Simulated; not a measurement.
# CoO: parallel and opposed starts

A self-consistent run ends on one state, which hangs on the start. Several orders of CoO are therefore started and their energies compared.

Method: PBEsol with U = 3.5 eV on Co d; plane-wave spin-polarised DFT, collinear, default PAW files, self-consistent single point.

### Step 1. The starting structure

The structure is cubic, space group Fm-3m (No. 225). The conventional cell has a = 4.263 Å, b = 4.263 Å, c = 4.263 Å, α = 90.00°, β = 90.00°, γ = 90.00°. Nearest to Co lie 6 O at 2.13 Å. Nearest to O lie 6 Co at 2.13 Å. Farther neighbours and most contacts between anions are not listed.

### Step 2. Start 1: ferro +

A self-consistent run from these starting moments shows which magnetic state they lead to.

All moments start parallel, the simplest order.

input.yaml reads:

```yaml
crystal:
  lattice:
    - [0.0, 2.1315, 2.1315]
    - [2.1315, 0.0, 2.1315]
    - [2.1315, 2.1315, 0.0]
  atoms:
    - { symbol: Co, position: [0.0, 0.0, 0.0], spin: 3.0 }
    - { symbol: O, position: [0.5, 0.5, 0.5] }
magnetization:
  spin_polarized: true
kpoints:
  mp_grid: { grid: [10, 10, 10] }
hamiltonian:
  xc: pbesol
  hubbard: { sites: [{ species: Co, l: d, u_eff: 3.5 }] }
scf:
  occupations: { method: fermi_dirac, width: 0.05 }
checkpoint:
  write: ground.run
  compress: false
  write_wavefunctions: false
  write_every: 100000
```

Started as:

```bash
$ dft run input.yaml --threads 4 --pin off --max-ram 8192MiB --backend cpu --events-out ev --progress --plain --runs-dir out
```

Numbers of over 12 decimals in the logs are rounded to 6 here.

The log of the run:

```text
Co: projections on atomic orbitals take those of the free atom [Ne] 3s2 3p6 3d7 4s2, of charge +0.00 (hamiltonian.pseudopotentials.projection_atoms); the dataset's partial waves leave at most 1.4e-6 of an orbital's norm unspanned inside its sphere
O: projections on atomic orbitals take those of the free atom [He] 2s2 2p4, of charge +0.00 (hamiltonian.pseudopotentials.projection_atoms); the dataset's partial waves leave at most 1.9e-8 of an orbital's norm unspanned inside its sphere
Engine: dft, aarch64-unknown-linux-gnu
Pseudopotentials: kind: paw
Pseudopotential: Co, paw, valence charge 17, recommended cutoff 420 eV (normal), Co.paw
Pseudopotential: O, paw, valence charge 6, recommended cutoff 420 eV (normal), O.paw
Functional definition: PBEsol
  exchange = pbesol_x
  correlation = pbesol_c
Crystal: 2 atoms, lattice volume = 19.368 Å³
Basis set: ecut = 420 eV, 339 PW (Γ)
Bands: 17, of which v1, the nominal top of the filled ones, is band 12 counted from 1 (11 counted from 0)
Symmetry: 48 space group operations
Space group: Fm-3m (ITA 225), of the structure as read, at distance tolerance 2.7e-5 Å
Magnetic group: BNS 225.116 (UNI 1618), of the structure as read, at distance tolerance 2.7e-5 Å
k-points: 47 of 1000
Non-local potential: Co, projectors of the file, l = 0: 3, l = 1: 2, l = 2: 3, l = 3: 1
Non-local potential: O, projectors of the file, l = 0: 2, l = 1: 2, l = 2: 1
PAW form: soft (Blöchl's): semilocal exchange-correlation on the pseudo side does not see the compensation charge
PAW frozen core: Co, regenerated for the run's functional, and the local potential with it (the file was generated under x = pbe(κ = 0.804, μ = 0.219515), c = pbe(β = 0.066725))
PAW frozen core: O, regenerated for the run's functional, and the local potential with it (the file was generated under x = pbe(κ = 0.804, μ = 0.219515), c = pbe(β = 0.066725))
PAW one-centre angular grid: Co, 590 points (default); XC on 64 Gauss nodes
PAW one-centre angular grid: O, 110 points (default); XC on 64 Gauss nodes
Initial density: superposition of atomic densities (chi_scale 0.1, normalization cell, long waves kept (reshape's long-wave potential 0.00 eV rms))
Starting moments: Σ|m| = 3 μB on 1 of 2 sites
Initial wavefunctions: pseudopotential atomic-orbital guess
Functional: x = pbesol(κ = 0.804, μ = 0.123457), c = pbesol(β = 0.046)
SCF iter   1: F=—  HF=-5651.970077 eV  |F-HF|=—  |Δ(HF+E_count)|=         —  Δρ=3.41e-1 (↑1.01e-1 ↓3.41e-1)  dr2=2.77e1  dr2_m=3.50e0  M=1.665 μB ∫|m|=1.665 μB  β_m=0.30  ethr=3.10e-3  ⟨swp⟩=5.6  Hψ=6963  notcnv=0
preconditioner: auto → none  [metal: Δε(μ)=0.011 eV  Ē_g=14.548 eV  σ=0.050 eV  W_gap=0.05  n_scr=8 (ndim 8)  ℏωp=32.7 eV  f_vac=0.000  D(μ)=3.89/eV (n_scr^D=64)  sad-step TF]
SCF iter   2: F=—  HF=-5650.205338 eV  |F-HF|=—  |Δ(HF+E_count)|=    1.76e0  Δρ=1.08e-1 (↑5.61e-2 ↓1.08e-1)  dr2=1.38e0  dr2_m=5.85e-1  M=3.000 μB ∫|m|=3.001 μB  β_m=1.00  ethr=3.10e-3  ⟨swp⟩=3.0  Hψ=4330  notcnv=0  defer=35
SCF iter   3: F=—  HF=-5650.104332 eV  |F-HF|=—  |Δ(HF+E_count)|=   1.01e-1  Δρ=3.59e-2 (↑3.59e-2 ↓3.33e-2)  dr2=3.27e-1  dr2_m=5.73e-3  M=3.000 μB ∫|m|=3.008 μB  β_m=1.00  ethr=3.10e-3  ⟨swp⟩=2.4  Hψ=3439  notcnv=0  defer=31
SCF iter   4: F=—  HF=-5650.344367 eV  |F-HF|=—  |Δ(HF+E_count)|=   2.40e-1  Δρ=1.38e-2 (↑8.75e-3 ↓1.38e-2)  dr2=3.21e-2  dr2_m=5.61e-3  M=2.982 μB ∫|m|=2.991 μB  β_m=0.30  ethr=1.42e-3  ⟨swp⟩=2.1  Hψ=3285  notcnv=0  defer=42
Mixer restart at iter 4: flushing history
spin-set hold released at iteration 4 (site moments contracting): the magnetisation degrees of freedom join the quasi-Newton model from the next iteration; the mixer history was flushed
SCF iter   5: F=—  HF=-5650.472156 eV  |F-HF|=—  |Δ(HF+E_count)|=   1.28e-1  Δρ=1.05e-2 (↑8.29e-3 ↓1.05e-2)  dr2=3.42e-2  dr2_m=7.40e-4  M=2.999 μB ∫|m|=3.012 μB  β_m=0.53  ethr=1.39e-4  ⟨swp⟩=2.7  Hψ=3229  notcnv=0  defer=50
SCF iter   6: F=—  HF=-5650.583887 eV  |F-HF|=—  |Δ(HF+E_count)|=   1.12e-1  Δρ=1.23e-2 (↑5.98e-3 ↓1.23e-2)  dr2=3.41e-2  dr2_m=4.80e-3  M=2.944 μB ∫|m|=2.958 μB  β_m=0.61  ethr=1.39e-4  ⟨swp⟩=2.1  Hψ=3051  notcnv=0  defer=53
SCF iter   7: F=—  HF=-5650.621707 eV  |F-HF|=—  |Δ(HF+E_count)|=   3.78e-2  Δρ=1.32e-3 (↑9.71e-4 ↓1.32e-3)  dr2=8.04e-5  dr2_m=1.89e-4  M=2.950 μB ∫|m|=2.967 μB  β_m=0.73  ethr=1.39e-4  ⟨swp⟩=2.1  Hψ=2871  notcnv=0  defer=60
SCF iter   8: F=—  HF=-5650.621963 eV  |F-HF|=—  |Δ(HF+E_count)|=   2.56e-4  Δρ=7.92e-4 (↑6.15e-4 ↓7.92e-4)  dr2=5.47e-6  dr2_m=8.28e-5  M=2.946 μB ∫|m|=2.962 μB  β_m=0.62  ethr=3.50e-7  ⟨swp⟩=2.2  Hψ=2672  notcnv=0  defer=60
SCF iter   9: F=—  HF=-5650.622005 eV  |F-HF|=—  |Δ(HF+E_count)|=   4.21e-5  Δρ=7.81e-4 (↑6.40e-4 ↓7.81e-4)  dr2=2.88e-5  dr2_m=8.06e-5  M=2.942 μB ∫|m|=2.959 μB  β_m=0.62  ethr=2.38e-8  ⟨swp⟩=2.1  Hψ=2222  notcnv=0  defer=60
[...]
SCF 1 converged in 13 iterations: F = -5650.622050 eV  dr2 = 1.31e-8
  greatest PAW one-centre occupation: 1.004 electrons in one spin orbital (limit 2), on the Co atom at site 0 (counted from 0), in its partial waves of l = 1
Symmetry: 12 space group operations
k-points: 116 of 1000
Initial density: read from a saved state, or passed on in memory by an earlier SCF of this step, an earlier step, the calling program or the single point that the run made first
Starting moments: Σ|m| = 3 μB on 1 of 2 sites; this step starts from the density that it was given
[...]
preconditioner: auto → none  [insulator: Δε(μ)=1.166 eV  Ē_g=14.656 eV  σ=0.050 eV  W_gap=1.00  n_scr=8 (ndim 8)  ℏωp=32.7 eV  f_vac=0.000  D(μ)=0.00/eV (n_scr^D=0)  ε∞_Penn≈6.0]
[...]
SCF iter   4: F=—  HF=-5651.386498 eV  |F-HF|=—  |Δ(HF+E_count)|=   2.93e-6  Δρ=1.50e-5 (↑1.50e-5 ↓1.45e-5)  dr2=5.54e-8  dr2_m=2.27e-9  M=3.000 μB ∫|m|=3.007 μB  ethr=4.35e-10  ⟨swp⟩=2.1  Hψ=11592  notcnv=0
SCF iter   5: F=-5651.386498 eV  HF=-5651.386498 eV  |F-HF|=1.58e-9  |Δ(HF+E_count)|=   3.24e-8  Δρ=3.13e-6 (↑3.13e-6 ↓1.70e-6)  dr2=1.40e-9  dr2_m=3.29e-10  M=3.000 μB ∫|m|=3.007 μB  ethr=2.41e-10  ⟨swp⟩=1.0  Hψ=10956  notcnv=0
SCF iter   6: F=-5651.386498 eV  HF=-5651.386498 eV  |F-HF|=1.59e-9  |Δ(HF+E_count)|=  8.19e-12  Δρ=3.15e-6 (↑3.15e-6 ↓1.71e-6)  dr2=1.41e-9  dr2_m=3.30e-10  M=3.000 μB ∫|m|=3.007 μB  ethr=6.09e-12  ⟨swp⟩=1.0  Hψ=12475  notcnv=0
SCF 2 converged in 6 iterations: F = -5651.386498 eV  dr2 = 1.41e-9
iter 1 solved again at ethr=9.07e-9 eV; its pass at ethr=3.10e-3 eV (dr2=2.09e-6 eV) is discarded
SCF iter   1: F=—  HF=-5651.386498 eV  |F-HF|=—  |Δ(HF+E_count)|=         —  Δρ=3.08e-6 (↑3.08e-6 ↓1.76e-6)  dr2=1.42e-9  dr2_m=2.95e-10  M=3.000 μB ∫|m|=3.007 μB  β_m=0.30  ethr=9.07e-9  ⟨swp⟩=3.1  Hψ=29155  notcnv=0
preconditioner: auto → none  [insulator: Δε(μ)=1.204 eV  Ē_g=14.683 eV  σ=0.050 eV  W_gap=1.00  n_scr=8 (ndim 8)  ℏωp=32.7 eV  f_vac=0.000  D(μ)=0.00/eV (n_scr^D=0)  ε∞_Penn≈6.0]
SCF iter   2: F=-5651.386498 eV  HF=-5651.386498 eV  |F-HF|=1.27e-11  |Δ(HF+E_count)|=  7.68e-10  Δρ=1.53e-6 (↑9.89e-7 ↓1.53e-6)  dr2=2.20e-10  dr2_m=2.06e-10  M=3.000 μB ∫|m|=3.007 μB  ethr=6.17e-12  ⟨swp⟩=5.0  Hψ=13087  notcnv=0
SCF 3 converged in 2 iterations: F = -5651.386498 eV  dr2 = 2.20e-10
Symmetry: 4 space group operations
k-points: 282 of 1000
Initial wavefunctions: those read from a saved state, or passed on in memory by an earlier step or the calling program
iter 1 solved again at ethr=1.00e-12 eV; its pass at ethr=4.35e-6 eV (dr2=2.18e-10 eV) is discarded
SCF iter   1: F=—  HF=-5651.386498 eV  |F-HF|=—  |Δ(HF+E_count)|=         —  Δρ=1.53e-6 (↑9.98e-7 ↓1.53e-6)  dr2=2.18e-10  dr2_m=2.07e-10  M=3.000 μB ∫|m|=3.007 μB  ethr=1.00e-12  ⟨swp⟩=1.0  Hψ=57130  notcnv=0
SCF iter   2: F=—  HF=-5651.386497 eV  |F-HF|=—  |Δ(HF+E_count)|=   4.16e-7  Δρ=4.69e-5 (↑3.38e-5 ↓4.69e-5)  dr2=4.99e-7  dr2_m=5.48e-8  M=3.000 μB ∫|m|=3.007 μB  ethr=4.35e-6  ⟨swp⟩=1.0  Hψ=41792  notcnv=0
SCF iter   3: F=-5651.386498 eV  HF=-5651.386498 eV  |F-HF|=1.88e-8  |Δ(HF+E_count)|=   4.21e-7  Δρ=7.15e-6 (↑5.69e-6 ↓7.15e-6)  dr2=1.91e-8  dr2_m=2.37e-10  M=3.000 μB ∫|m|=3.007 μB  ethr=4.35e-10  ⟨swp⟩=1.1  Hψ=21546  notcnv=0
an SCF along what the orbitals of the run's state read of its open shells (or to have them read: on a GPU, or by another smearing), with 44 of the crystal's symmetry operations given up (282 k-points in place of 47), reached no lower state that the run goes on to. This is no proof of a minimum
SCF converged after 2 iterations
Magnetization: 3.0000 μB (13.0000 up, 10.0000 down)
Absolute magnetization: 3.0056 μB (∫|ρ↑−ρ↓|, with the PAW one-centre terms)
Spin contamination: 0.0035 ħ² per cell (⟨S²⟩ above its minimum at these occupations)
Per-site moments (μB) at R_I (Å): [(2.596039, 0.87924375), (0.235817, 0.87924375)]
Free energy (F): -5651.386498 eV
Harris-Foulkes:  -5651.386498 eV  (|F-HF|=1.27e-11)
Internal energy: -5651.386498 eV  (E = F + TS)
E sigma→0 (E₀):  -5651.386498 eV
Entropy (-TS):   -0.000000 eV (-0.000 meV/atom)
Fermi energy:    13.921021 eV
--- Per-component energies (eV) ---
  E_band       = -320.082721
  E_kinetic    = 616.323470
  E_local      = -3433.667450  (includes V_loc(G=0)·N_el)
  E_nonlocal   = 516.292181
  E_hartree    = 1405.589323
  E_xc         = -226.247214
  E_vxc        = -292.237547  (∫ρ·V_xc dr)
  E_hubbard    = 0.561044  (on-site DFT+U / exact-exchange correction)
  E_vhub       = -11.630121  (the Hubbard potential's part of the band-sum identity)
  E_paw        = -1638.399001  (= ΣΔE_a)
  E_vpaw       = -526.344506  (= ΣTr[D̂ρ^β])
  E_aug_tail   = 0.002508  (compensation charges beyond the density's cutoff)
  E_ewald      = -2892.065066
  E_core_change = 0.223707  (= ΣΔE_core)
  E_smearing   = -0.000000  (= −TS)
  E_closure    = -0.000000  (closes the sum)
  Σ components = -5651.386498   (vs F -5651.386498, Δ=0.00e0)
--- Band table (eV; the first three rows and the last of 232) ---
  k-point 0 ↑: bands = [... 8 lower, 9.0622, 9.0622, 10.8536, 10.9128, 10.9128, 14.5633, 30.1066, 31.2286, ... 1 higher]
  k-point 1 ↑: bands = [... 8 lower, 8.8155, 9.0807, 10.4894, 11.1949, 11.2649, 15.3065, 28.3327, 30.8932, ... 1 higher]
  k-point 2 ↑: bands = [... 8 lower, 8.3352, 9.2358, 10.2318, 11.8735, 11.9610, 16.6880, 26.0121, 29.5973, ... 1 higher]
  k-point 115 ↓: bands = [... 8 lower, 11.6422, 11.6422, 15.6265, 17.3561, 17.3561, 18.9242, 23.8768, 27.3819, ... 1 higher]
Occupation matrices written to <dir>
```

Wall time 14 s (4 threads of Arm Neoverse V2, shared host); peak memory 0.76 GiB; 51 s of CPU time.

Site moment by atom:

| atom | site moment (μB) |
| --- | --- |
| Co1 | 2.60 |
| O2 | 0.24 |

The run ends ferromagnetic, with moments up to 2.60 μB.

### Step 3. Order 2, typed as antiferro q=(0,1/2,1/2) +−

Wavevectors q are in fractions of the reciprocal vectors of the first cell as typed.

Now an order with opposed moments, at the same cutoff and smearing.

The shells start from the occupation matrices of the lowest run so far, in the hope that the orders share one orbital state.

The cell is doubled to 4 atoms to hold this order.

input.yaml reads:

```yaml
crystal:
  lattice:
    - [0.0, 2.1315, 2.1315]
    - [4.263, 0.0, 4.263]
    - [4.263, 2.1315, 2.1315]
  atoms:
    - { symbol: Co, position: [0.0, 0.0, 0.0], spin: 3.0 }
    - { symbol: Co, position: [0.0, 0.5, 0.0], spin: -3.0 }
    - { symbol: O, position: [0.5, 0.0, 0.5] }
    - { symbol: O, position: [0.5, 0.5, 0.5] }
magnetization:
  spin_polarized: true
kpoints:
  mp_grid: { grid: [10, 5, 10] }
hamiltonian:
  xc: pbesol
  hubbard:
    occupation_matrices:
      a0_more:
        matrix:
          - [0.9963, 0.0, 0.0, 0.0, 0.0]
          - [0.0, 0.998, 0.0, 0.0, 0.0]
          - [0.0, 0.0, 0.998, 0.0, 0.0]
          - [0.0, 0.0, 0.0, 0.9963, 0.0]
          - [0.0, 0.0, 0.0, 0.0, 0.998]
      a0_less:
        matrix:
          - [0.1655, -0.0651, -0.0651, 0.0, -0.1303]
          - [-0.0651, 0.6558, -0.3007, -0.1128, 0.3007]
          - [-0.0651, -0.3007, 0.6558, 0.1128, 0.3007]
          - [0.0, -0.1128, 0.1128, 0.1655, 0.0]
          - [-0.1303, 0.3007, 0.3007, 0.0, 0.6558]
    sites:
      - { site: 0, l: d, u_eff: 3.5, starting_ns: [{ spin: up, occupation_matrix: a0_more }, { spin: down, occupation_matrix: a0_less }] }
      - { site: 1, l: d, u_eff: 3.5, starting_ns: [{ spin: up, occupation_matrix: a0_less }, { spin: down, occupation_matrix: a0_more }] }
scf:
  occupations: { method: fermi_dirac, width: 0.05 }
  lower_state_search: "off"
checkpoint:
  write: ground.run
  compress: false
  write_wavefunctions: false
  write_every: 100000
```

The log of the run:

```text
Warning: crystal.symmetry: narrowed to the stabiliser of the occupation matrices — unitary ops 16 → 2, anti-unitary 16 → 2; lowered by the specified shells (site 0, l: d), (site 1, l: d); largest admitted image defect 4.4e-16, smallest excluded 6.2e-5 — at a rounding scale rather than a splitting's, so precision (not physics) most likely lowered the group: (i) a fixed point transcribed at too few decimals — re-emit the block at full precision (to 7 decimals or more, rounded to nearest) from a symmetrised source (a converged report's `n_mat` / `n_mat_spinor`) (of a frozen-density pass: in the run whose state it reads); [rest of the remark cut]
basis.fft_grid_basis auto: the FFT boxes are laid along the combinations [[1, 0, 0], [0, 1, -1], [-1, 0, 1]] of the cell's own vectors, 3.014, 3.014 and 4.263 Å long. The dense box has 24×24×30 points. Along the cell's own vectors, as sized, it would have 24×45×36, 2.25 times as many. basis.fft_grid_basis: typed keeps the cell's own vectors: state it where this run's energies or levels are differenced outside the engine with another run's, or held beside a run that keeps those vectors.
[...]
Crystal: 4 atoms, lattice volume = 38.736 Å³
Basis set: ecut = 420 eV, 727 PW (Γ), FFT grids on a1, a2−a3, −a1+a3
Bands: 32, of which v1, the nominal top of the filled ones, is band 23 counted from 1 (22 counted from 0)
Symmetry: 2 space group operations
k-points: 252 of 500
[...]
Starting moments: Σ|m| = 6 μB on 2 of 4 sites
[...]
SCF iter   1: F=—  HF=-11304.598339 eV  |F-HF|=—  |Δ(HF+E_count)|=         —  Δρ=1.73e-1 (↑1.73e-1 ↓1.73e-1)  dr2=2.76e1  dr2_m=2.39e0  M=0.000 μB ∫|m|=4.093 μB  β_m=0.30  ethr=3.10e-3  ⟨swp⟩=5.5  Hψ=29384  notcnv=0  defer=67
[...]
spin=Collinear: Kerker preconditioning applied to the charge; magnetization (m = ρ↑ − ρ↓) channel mixes plain (no charge-response kernel on spin).
SCF iter   2: F=—  HF=-11302.106320 eV  |F-HF|=—  |Δ(HF+E_count)|=    2.49e0  Δρ=6.68e-2 (↑6.68e-2 ↓6.68e-2)  dr2=9.18e-1  dr2_m=8.17e-1  M=0.000 μB ∫|m|=5.669 μB  β_m=1.00  ethr=3.10e-3  ⟨swp⟩=3.0  Hψ=18998  notcnv=0  defer=512
[...]
SCF iter  14: F=-11302.734347 eV  HF=-11302.734347 eV  |F-HF|=9.82e-9  |Δ(HF+E_count)|=   1.91e-6  Δρ=6.37e-6 (↑6.37e-6 ↓6.37e-6)  dr2=1.17e-8  dr2_m=7.24e-9  M=0.000 μB ∫|m|=5.710 μB  ethr=3.03e-11  ⟨swp⟩=4.0  Hψ=23278  notcnv=0
SCF 1 converged in 14 iterations: F = -11302.734347 eV  dr2 = 1.17e-8
[...]
SCF converged after 14 iterations
Magnetization: 0.0000 μB (23.0000 up, 23.0000 down)
Absolute magnetization: 5.7118 μB (∫|ρ↑−ρ↓|, with the PAW one-centre terms)
[...]
Per-site moments (μB) at R_I (Å): [(2.588656, 0.87924375), (-2.588656, 0.87924375), (-0.079154, 0.87924375), (0.079154, 0.87924375)]
Free energy (F): -11302.734347 eV
[...]
Internal energy: -11302.734347 eV  (E = F + TS)
E sigma→0 (E₀):  -11302.734347 eV
Entropy (-TS):   -0.000000 eV (-0.000 meV/atom)
Fermi energy:    14.120278 eV
[...]
--- Specified on-site occupations, and those of the state reported ---
  electrons in the specified blocks: 14.5700 specified, 14.5637 found
  site 1 (l=d) ↑: largest change of an orbital's occupation 0.0066; electrons 2.2984 specified, 2.2984 found; spectral distance 0.0087
  site 0 (l=d) ↓: largest change of an orbital's occupation 0.0066; electrons 2.2984 specified, 2.2984 found; spectral distance 0.0087
[...]
Occupation matrices written to <dir>
```

The job ended after 6.3 s (4 threads; peak memory 0.7 GiB; 24 s of CPU time).

Site moment by atom:

```
atom  site moment (μB)
 Co1              2.59
 Co2             -2.59
  O3             -0.08
  O4              0.08
```

The run ends antiferromagnetic, with moments up to 2.59 μB, 9.66 meV an atom above the first run in free energy.

### Step 4. Run 3 (antiferro q=(0,0,1/2) +−)

A self-consistent run from these starting moments shows which magnetic state they lead to.

The shells start from the occupation matrices of the lowest run so far, in the hope that the orders share one orbital state.

This order needs a doubled cell of 4 atoms.

This run holds the same structure in another cell (b 6.029 → 3.014 Å, c 5.221 → 6.029 Å, α 30.0 → 60.0°, β 54.7 → 60.0°).

Changes to input.yaml since step 3:

```diff
@@ -3,9 +3,9 @@
     - [0.0, 2.1315, 2.1315]
-    - [4.263, 0.0, 4.263]
-    - [4.263, 2.1315, 2.1315]
+    - [2.1315, 0.0, 2.1315]
+    - [4.263, 4.263, 0.0]
   atoms:
     - { symbol: Co, position: [0.0, 0.0, 0.0], spin: 3.0 }
-    - { symbol: Co, position: [0.0, 0.5, 0.0], spin: -3.0 }
-    - { symbol: O, position: [0.5, 0.0, 0.5] }
-    - { symbol: O, position: [0.5, 0.5, 0.5] }
+    - { symbol: Co, position: [0.0, 0.0, 0.5], spin: -3.0 }
+    - { symbol: O, position: [0.5, 0.5, 0.25] }
+    - { symbol: O, position: [0.5, 0.5, 0.75] }
 magnetization:
@@ -13,3 +13,3 @@
 kpoints:
-  mp_grid: { grid: [10, 5, 10] }
+  mp_grid: { grid: [10, 10, 5] }
 hamiltonian:
```

The log of the run:

```text
[...]
Crystal: 4 atoms, lattice volume = 38.736 Å³
Basis set: ecut = 420 eV, 707 PW (Γ)
Bands: 32, of which v1, the nominal top of the filled ones, is band 23 counted from 1 (22 counted from 0)
Symmetry: 4 space group operations
k-points: 141 of 500
[...]
Starting moments: Σ|m| = 6 μB on 2 of 4 sites
[...]
Free energy (F): -11302.951558 eV
[...]
Internal energy: -11302.951558 eV  (E = F + TS)
E sigma→0 (E₀):  -11302.951558 eV
Fermi energy:    13.758487 eV
[...]
--- Specified on-site occupations, and those of the state reported ---
  electrons in the specified blocks: 14.5700 specified, 14.6335 found
[...]
Occupation matrices written to <dir>
[key lines of the parts left out:]
SCF converged after 17 iterations
Magnetization: 0.0000 μB (23.0000 up, 23.0000 down)
```

The job ended after 7.6 s (4 threads; peak memory 0.57 GiB).

Site moment by atom:

| atom | site moment (μB) |
| --- | --- |
| Co1 | 2.53 |
| Co2 | -2.53 |
| O3 | 0.00 |
| O4 | 0.00 |

The run ends antiferromagnetic, with moments up to 2.53 μB, 44.6 meV an atom below the first run in free energy.

[end of part 1 of 2]

[Logs and program files are shortened in this print: banners, set-up blocks, solver, clock and traceback lines can be left out without a mark of their own.]

[Logs are printed without paths, hosts, clocks, repeated set-up lines and the standing remarks that a program may print on its own settings, such as how far it seeks lower states.]

[Hosts, paths, dates, database ids (printed as entryN), source tags and the programs' standing remarks are cut or masked in the printed files.]

[Where a cell is said to come from a database of computed structures, the database is the Materials Project.]
